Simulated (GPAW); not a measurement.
# FeC2S2N2: what the settings do to the optical spectrum

Settings are changed, step by step, from a base run on FeC2S2N2.

Program: GPAW 26.7.0. Level of theory: DFT, LDA, plane-wave PAW (GPAW data sets), scalar-relativistic, RPA, optical limit. Results are calculated unless marked as measured.

Report form: the programs' logs are mostly left out.

## (1) The starting structure

It takes space group C2/m (No. 12, monoclinic). Conventional cell: a = 10.630 Å, b = 3.742 Å, c = 6.168 Å, α = 90.00°, β = 105.04°, γ = 90.00°. Nearest to Fe lie 2 N at 2.06 Å and 4 S at 2.57 Å. S has 1 C at 1.67 Å and 2 Fe at 2.57 Å nearest. N has 1 C at 1.18 Å and 1 Fe at 2.06 Å nearest. C has 1 N at 1.18 Å and 1 S at 1.67 Å nearest. Farther neighbours and most contacts between anions are not listed.

As a file:

```cif
data_structure
_symmetry_space_group_name_H-M 'P 1'
_symmetry_Int_Tables_number 1
_cell_length_a 5.6347
_cell_length_b 5.6347
_cell_length_c 6.1680
_cell_angle_alpha 104.166
_cell_angle_beta 104.166
_cell_angle_gamma 38.786
_cell_volume 118.47
loop_
_atom_site_label
_atom_site_type_symbol
_atom_site_fract_x
_atom_site_fract_y
_atom_site_fract_z
_atom_site_occupancy
Fe1 Fe 0.00000 0.00000 0.00000 1
S2 S 0.38970 0.38970 0.73320 1
S3 S 0.61030 0.61030 0.26680 1
N4 N 0.14037 0.14037 0.82342 1
N5 N 0.85963 0.85963 0.17658 1
C6 C 0.24139 0.24139 0.77800 1
C7 C 0.75861 0.75861 0.22200 1
```

## (2) Ground state

The self-consistent density comes first; it also tells whether there is a gap, which decides the occupations and the need for a Drude term.

This step: DFT, LDA, plane-wave PAW (GPAW data sets), scalar-relativistic, ground state (GPAW 26.7.0).

Contents of gs.py:

```python
from ase import Atoms
from ase.dft.bandgap import bandgap
from gpaw import GPAW, PW, FermiDirac

atoms = Atoms(['Fe', 'S', 'S', 'N', 'N', 'C', 'C'],
              cell=[[5.315000000000, -1.871000000000, 0.000000000000],
                    [5.315000000000, 1.871000000000, 0.000000000000],
                    [-1.600346901600, 0.000000000000, 5.956770416500]],
              scaled_positions=[[0.000000000000, 0.000000000000, 0.000000000000],
                                [0.389700000000, 0.389700000000, 0.733200000000],
                                [0.610300000000, 0.610300000000, 0.266800000000],
                                [0.140370000000, 0.140370000000, 0.823420000000],
                                [0.859630000000, 0.859630000000, 0.176580000000],
                                [0.241390000000, 0.241390000000, 0.778000000000],
                                [0.758610000000, 0.758610000000, 0.222000000000]],
              pbc=[True, True, True])
atoms.set_initial_magnetic_moments([3.0, 0.0, 0.0, 0.0, 0.0, 0.0, 0.0])
atoms.calc = GPAW(mode=PW(400), xc='LDA', kpts={'size': (6, 6, 4), 'gamma': True},
                  occupations=FermiDirac(0.05), maxiter=150, txt='gs.txt')
print('energy (eV)', atoms.get_potential_energy())
print('Fermi level (eV)', atoms.calc.get_fermi_level())
print('valence electrons', atoms.calc.get_number_of_electrons())
print('gap (eV)', bandgap(atoms.calc, output=None)[0])
print('direct gap (eV)', bandgap(atoms.calc, direct=True, output=None)[0])
print('moments', atoms.get_magnetic_moments().round(3).tolist())
atoms.calc.write('gs.gpw')
```

Started as:

```sh
> OMP_NUM_THREADS=1 python gs.py
```

It took 3.9 min on 1 thread of Arm Neoverse V1, shared host; peak memory 0.31 GiB.

Read-outs, printed or worked out from the files:

```
energy       : -51.2426 eV
Fermi energy : 2.969 eV
electrons    : 38
site moments : 3.298, 0.1, 0.1, 0.038, 0.038, 0.004, 0.004 μB
```

There are states at the Fermi level within the smearing, so the occupations stay smeared and the carriers get a Drude term.

## (3) Bands for the response

The response needs many more empty bands than the density does.

This step: DFT, LDA, plane-wave PAW (GPAW data sets), scalar-relativistic, bands at fixed density (GPAW 26.7.0).

Contents of nscf.py:

```python
from ase.dft.bandgap import bandgap
from gpaw import GPAW, FermiDirac

calc = GPAW('gs.gpw').fixed_density(kpts={'size': (8, 8, 6), 'gamma': True}, nbands=64, convergence={'bands': 58},
                                    occupations=FermiDirac(0.05), txt='nscf.txt')
print('gap (eV)', bandgap(calc, output=None)[0])
print('direct gap (eV)', bandgap(calc, direct=True, output=None)[0])
print('top band over the Fermi level (eV)', min(calc.get_eigenvalues(kpt=k)[57] for k in range(len(calc.get_ibz_k_points()))) - calc.get_fermi_level())
calc.write('full.gpw', mode='all')
```

Started as:

```sh
> OMP_NUM_THREADS=1 python nscf.py
```

Elapsed: 19 min, on 1 thread; peak memory 0.83 GiB.

## (4) Dielectric function, RPA

Local fields let the induced charge screen the field inside the cell, which as a rule lowers ε, most along directions where the density is uneven.

This step: DFT, LDA, plane-wave PAW (GPAW data sets), scalar-relativistic, RPA, optical limit (GPAW 26.7.0).

Contents of df.py:

```python
from gpaw.response.df import DielectricFunction

df = DielectricFunction('full.gpw', frequencies={'type': 'nonlinear', 'domega0': 0.03, 'omega2': 8},
                        ecut=80,
                        eta=0.1,
                        nbands=58,
                        rate=0.1,
                        txt='df.txt')
for direction in ['x', 'y', 'z']:
    df.get_dielectric_function(xc='RPA', direction=direction, filename=f'df_{direction}.csv')
```

Started as:

```sh
> OMP_NUM_THREADS=1 python df.py
```

The job ended after 4.4 min (1 thread; peak memory 1.2 GiB).

The Im ε has structure finer than the step of the table below, so its rows give means over 0.25 eV, whole bins alone (the curve runs from 0.305 to 15.0 eV). Peaks (eV: height): E ∥ x 1.178: 4.35, 1.733: 4.62, 2.243: 4.14, 4.068: 6.28, 6.021: 4.63, 7.966: 4.81, 10.663: 3.03; E ∥ y 3.636: 2.49, 6.073: 2.26, 8.330: 2.51, 11.103: 2.76; E ∥ z 4.112: 1.77, 8.895: 2.85, 11.177: 2.94, 12.504: 2.98, 14.678: 3.39.

Sum at mesh points, not converged in k. The Im ε by photon energy; means over each step:

| photon energy (eV) | E ∥ x | E ∥ y | E ∥ z |
| --- | --- | --- | --- |
| 0.50 | 16.9 | 9.58 | 0.728 |
| 0.75 | 6.03 | 2.36 | 0.283 |
| 1.00 | 3.50 | 1.11 | 0.155 |
| 1.25 | 4.02 | 1.17 | 0.191 |
| 1.50 | 3.52 | 1.16 | 0.221 |
| 1.75 | 4.32 | 0.935 | 0.329 |
| 2.00 | 3.31 | 0.878 | 0.388 |
| 2.25 | 3.73 | 1.04 | 0.376 |
| 2.50 | 2.29 | 1.42 | 0.346 |
| 2.75 | 2.00 | 2.25 | 0.411 |
| 3.00 | 2.48 | 2.43 | 0.540 |
| 3.25 | 4.25 | 2.41 | 0.810 |
| 3.50 | 4.96 | 2.35 | 1.25 |
| 3.75 | 5.24 | 2.47 | 1.52 |
| 4.00 | 6.14 | 2.40 | 1.71 |
| 4.25 | 5.02 | 2.18 | 1.58 |
| 4.50 | 3.75 | 2.14 | 1.49 |
| 4.75 | 3.54 | 1.74 | 1.39 |
| 5.00 | 4.07 | 1.43 | 1.52 |
| 5.25 | 4.06 | 1.31 | 1.30 |
| 5.50 | 3.99 | 1.88 | 1.38 |
| 5.75 | 4.07 | 2.16 | 1.53 |
| 6.00 | 4.53 | 2.24 | 1.87 |
| 6.25 | 4.29 | 2.24 | 2.15 |
| 6.50 | 4.13 | 2.09 | 2.27 |
| 6.75 | 3.98 | 2.01 | 2.20 |
| 7.00 | 4.18 | 1.65 | 2.04 |
| 7.25 | 4.13 | 1.56 | 2.00 |
| 7.50 | 4.11 | 1.70 | 1.96 |
| 7.75 | 4.63 | 1.89 | 2.01 |
| 8.00 | 4.72 | 2.21 | 2.14 |
| 8.25 | 4.47 | 2.47 | 2.36 |
| 8.50 | 4.21 | 2.48 | 2.38 |
| 8.75 | 4.29 | 2.35 | 2.61 |
| 9.00 | 3.96 | 2.24 | 2.67 |
| 9.25 | 3.04 | 2.03 | 2.40 |
| 9.50 | 2.48 | 1.90 | 2.17 |
| 9.75 | 2.44 | 1.83 | 2.08 |
| 10.00 | 2.62 | 1.90 | 2.08 |
| 10.25 | 2.64 | 2.13 | 2.12 |
| 10.50 | 2.76 | 2.35 | 2.34 |
| 10.75 | 2.98 | 2.45 | 2.50 |
| 11.00 | 2.92 | 2.70 | 2.76 |
| 11.25 | 2.96 | 2.66 | 2.87 |
| 11.50 | 2.82 | 2.51 | 2.68 |
| 11.75 | 2.86 | 2.37 | 2.44 |
| 12.00 | 2.84 | 2.10 | 2.33 |
| 12.25 | 2.79 | 2.24 | 2.58 |
| 12.50 | 2.92 | 2.30 | 2.92 |
| 12.75 | 2.82 | 2.15 | 2.80 |
| 13.00 | 2.55 | 2.07 | 2.61 |
| 13.25 | 2.58 | 2.14 | 2.53 |
| 13.50 | 2.50 | 2.49 | 2.59 |
| 13.75 | 2.32 | 2.50 | 2.50 |
| 14.00 | 2.28 | 2.45 | 2.57 |
| 14.25 | 2.49 | 2.89 | 2.85 |
| 14.50 | 2.13 | 3.22 | 3.14 |
| 14.75 | 2.64 | 3.27 | 3.34 |

## (5) Carrier damping, 0.4 eV

The Drude term's damping is changed.

df.py, as its differences from that of step 4:

```diff
@@ -6,5 +6,5 @@
                         nbands=58,
-                        rate=0.1,
+                        rate=0.4,
                         txt='df.txt')
-for direction in ['x', 'y', 'z']:
+for direction in ['x']:
     df.get_dielectric_function(xc='RPA', direction=direction, filename=f'df_{direction}.csv')
```

Started as:

```sh
> OMP_NUM_THREADS=1 python df.py
```

It took 4.1 min on 1 thread; peak memory 1.2 GiB.

The runs together. Table of Im ε by photon energy; read off at these points:

```
photon energy (eV)  base run  carrier damping, 0.4 eV
              0.50      16.5                        -
              1.00      3.37                        -
              1.50      3.46                     3.94
              1.73      4.60                     4.93
              2.00      3.09                     3.31
              2.50      2.16                     2.28
              3.00      2.38                     2.45
              3.43      5.13                     5.17
              3.50      5.01                     5.05
              4.00      6.21                     6.24
              4.07      6.27                     6.30
              4.50      3.73                     3.75
              5.00      4.14                     4.16
              5.50      3.99                     4.00
              6.00      4.62                     4.63
              6.50      4.19                     4.20
              7.00      4.17                     4.18
              7.50      4.04                     4.04
              8.00      4.79                     4.80
              8.50      4.15                     4.15
              9.00      4.03                     4.03
              9.50      2.44                     2.44
             10.00      2.62                     2.62
             10.50      2.75                     2.75
             11.00      2.91                     2.91
             11.50      2.81                     2.81
             12.00      2.85                     2.85
             12.50      2.94                     2.94
             13.00      2.52                     2.52
             13.50      2.50                     2.50
             14.00      2.25                     2.25
             14.50      2.05                     2.05
```

## (6) Broadening, 0.3 eV

The broadening is typed; it stands in for lifetimes and for the finite mesh, and it sets peak heights.

df.py, as its differences from that of step 5:

```diff
@@ -4,5 +4,5 @@
                         ecut=80,
-                        eta=0.1,
+                        eta=0.3,
                         nbands=58,
-                        rate=0.4,
+                        rate=0.1,
                         txt='df.txt')
```

Started as:

```sh
> OMP_NUM_THREADS=1 python df.py
```

Run time: 4.2 min. Hardware: 1 thread; peak memory 1.2 GiB.

The Im ε has structure finer than the step of the table below, so its rows give means over 0.5 eV, whole bins alone (the curve runs from 0.305 to 15.0 eV). Peaks (eV: height): base run 1.18: 4.35, 1.73: 4.62, 2.24: 4.14, 4.07: 6.28, 6.02: 4.63, 7.97: 4.81, 10.66: 3.03; broadening, 0.3 eV 3.98: 5.05, 7.97: 4.36.

The runs together. Table of Im ε by photon energy; means over each step:

```
photon energy (eV)  base run  broadening, 0.3 eV
               1.0      3.86                4.54
               1.5      3.78                3.65
               2.0      3.72                3.42
               2.5      2.55                2.80
               3.0      2.68                3.07
               3.5      4.89                4.39
               4.0      5.84                4.92
               4.5      3.86                4.07
               5.0      3.96                3.90
               5.5      3.99                3.97
               6.0      4.39                4.14
               6.5      4.10                4.05
               7.0      4.15                4.04
               7.5      4.22                4.14
               8.0      4.65                4.32
               8.5      4.28                4.08
               9.0      3.86                3.61
               9.5      2.57                2.83
              10.0      2.59                2.68
              10.5      2.78                2.78
              11.0      2.94                2.87
              11.5      2.85                2.82
              12.0      2.84                2.79
              12.5      2.89                2.77
              13.0      2.60                2.60
              13.5      2.48                2.46
              14.0      2.35                2.37
              14.5      2.26                2.42
```

## (7) Local-field cutoff, 100 eV

The size of the dielectric matrix is changed.

Contents of df.py:

```python
from gpaw.response.df import DielectricFunction

df = DielectricFunction('full.gpw', frequencies={'type': 'nonlinear', 'domega0': 0.03, 'omega2': 8},
                        ecut=100,
                        eta=0.1,
                        nbands=58,
                        rate=0.1,
                        txt='df.txt')
for direction in ['z']:
    df.get_dielectric_function(xc='RPA', direction=direction, filename=f'df_{direction}.csv')
```

Started as:

```sh
> OMP_NUM_THREADS=1 python df.py
```

Wall time 4.5 min (1 thread); peak memory 1.8 GiB.

The Im ε has structure finer than the step of the table below, so its rows give means over 0.25 eV, whole bins alone (the curve runs from 0.305 to 15.0 eV). Peaks (eV: height): base run 4.112: 1.77, 8.895: 2.85, 11.177: 2.94, 12.504: 2.98, 14.678: 3.39; local-field cutoff, 100 eV 4.112: 1.76, 6.441: 2.28, 8.959: 2.80, 11.177: 2.88, 12.585: 2.78.

The runs together. Table of Im ε by photon energy; means over each step:

| photon energy (eV) | base run | local-field cutoff, 100 eV |
| --- | --- | --- |
| 0.50 | 0.728 | 0.728 |
| 0.75 | 0.283 | 0.283 |
| 1.00 | 0.155 | 0.155 |
| 1.25 | 0.191 | 0.190 |
| 1.50 | 0.221 | 0.220 |
| 1.75 | 0.329 | 0.326 |
| 2.00 | 0.388 | 0.384 |
| 2.25 | 0.376 | 0.372 |
| 2.50 | 0.346 | 0.343 |
| 2.75 | 0.411 | 0.409 |
| 3.00 | 0.540 | 0.538 |
| 3.25 | 0.810 | 0.802 |
| 3.50 | 1.25 | 1.23 |
| 3.75 | 1.52 | 1.50 |
| 4.00 | 1.71 | 1.69 |
| 4.25 | 1.58 | 1.57 |
| 4.50 | 1.49 | 1.48 |
| 4.75 | 1.39 | 1.38 |
| 5.00 | 1.52 | 1.52 |
| 5.25 | 1.30 | 1.30 |
| 5.50 | 1.38 | 1.37 |
| 5.75 | 1.53 | 1.52 |
| 6.00 | 1.87 | 1.85 |
| 6.25 | 2.15 | 2.14 |
| 6.50 | 2.27 | 2.25 |
| 6.75 | 2.20 | 2.19 |
| 7.00 | 2.04 | 2.03 |
| 7.25 | 2.00 | 1.98 |
| 7.50 | 1.96 | 1.93 |
| 7.75 | 2.01 | 1.98 |
| 8.00 | 2.14 | 2.10 |
| 8.25 | 2.36 | 2.30 |
| 8.50 | 2.38 | 2.33 |
| 8.75 | 2.61 | 2.55 |
| 9.00 | 2.67 | 2.65 |
| 9.25 | 2.40 | 2.39 |
| 9.50 | 2.17 | 2.16 |
| 9.75 | 2.08 | 2.06 |
| 10.00 | 2.08 | 2.06 |
| 10.25 | 2.12 | 2.09 |
| 10.50 | 2.34 | 2.32 |
| 10.75 | 2.50 | 2.48 |
| 11.00 | 2.76 | 2.72 |
| 11.25 | 2.87 | 2.82 |
| 11.50 | 2.68 | 2.64 |
| 11.75 | 2.44 | 2.38 |
| 12.00 | 2.33 | 2.22 |
| 12.25 | 2.58 | 2.35 |
| 12.50 | 2.92 | 2.71 |
| 12.75 | 2.80 | 2.64 |
| 13.00 | 2.61 | 2.44 |
| 13.25 | 2.53 | 2.34 |
| 13.50 | 2.59 | 2.39 |
| 13.75 | 2.50 | 2.31 |
| 14.00 | 2.57 | 2.33 |
| 14.25 | 2.85 | 2.45 |
| 14.50 | 3.14 | 2.61 |
| 14.75 | 3.34 | 2.82 |

## (8) Coarser mesh, 6×6×4

The spectrum is a sum over the zone, so the mesh is the first thing to converge.

This step: DFT, LDA, plane-wave PAW (GPAW data sets), scalar-relativistic, bands at fixed density (GPAW 26.7.0).

nscf.py, as its differences from that of step 3:

```diff
@@ -3,3 +3,3 @@
 
-calc = GPAW('gs.gpw').fixed_density(kpts={'size': (8, 8, 6), 'gamma': True}, nbands=64, convergence={'bands': 58},
+calc = GPAW('gs.gpw').fixed_density(kpts={'size': (6, 6, 4), 'gamma': True}, nbands=64, convergence={'bands': 58},
                                     occupations=FermiDirac(0.05), txt='nscf.txt')
```

Started as:

```sh
> OMP_NUM_THREADS=1 python nscf.py
```

Run time: 7.6 min. Hardware: 1 thread; peak memory 0.47 GiB.

The run was cut off at its time limit.

## (9) Summary of results

The carriers' damping of 0.1 eV is typed, not computed; it shapes the response at the lowest energies. The magnetic state comes from one start and need not be the lowest. In this version of GPAW the matrix elements of the optical limit are incomplete, which can lower ε − 1 by up to a tenth where first-row anions or d states rule, and shift it by more in d metals. GPAW's carrier term has the form −ωp²/(ω + i·rate)², which damps like twice the rate and fails at low energy, so the curves leave the lowest energies out. In the base run the sum runs over mesh points 0.22 Å⁻¹ apart with no interpolation, so peaks are partly noise of the mesh, and the Drude plasma energy, a sum over the Fermi surface, isn't converged. Besides steps told in other documents, this task had 1 step that ran out of time; those not told in a step above aren't shown.

[Machine, clock and banner lines and Python warnings are left out of the logs.]

[Logs are printed without paths, hosts, clocks, repeated set-up lines and the standing remarks that a program may print on its own settings, such as how far it seeks lower states.]

[Hosts, paths, dates, database ids (printed as entryN), source tags and the programs' standing remarks are cut or masked in the printed files.]
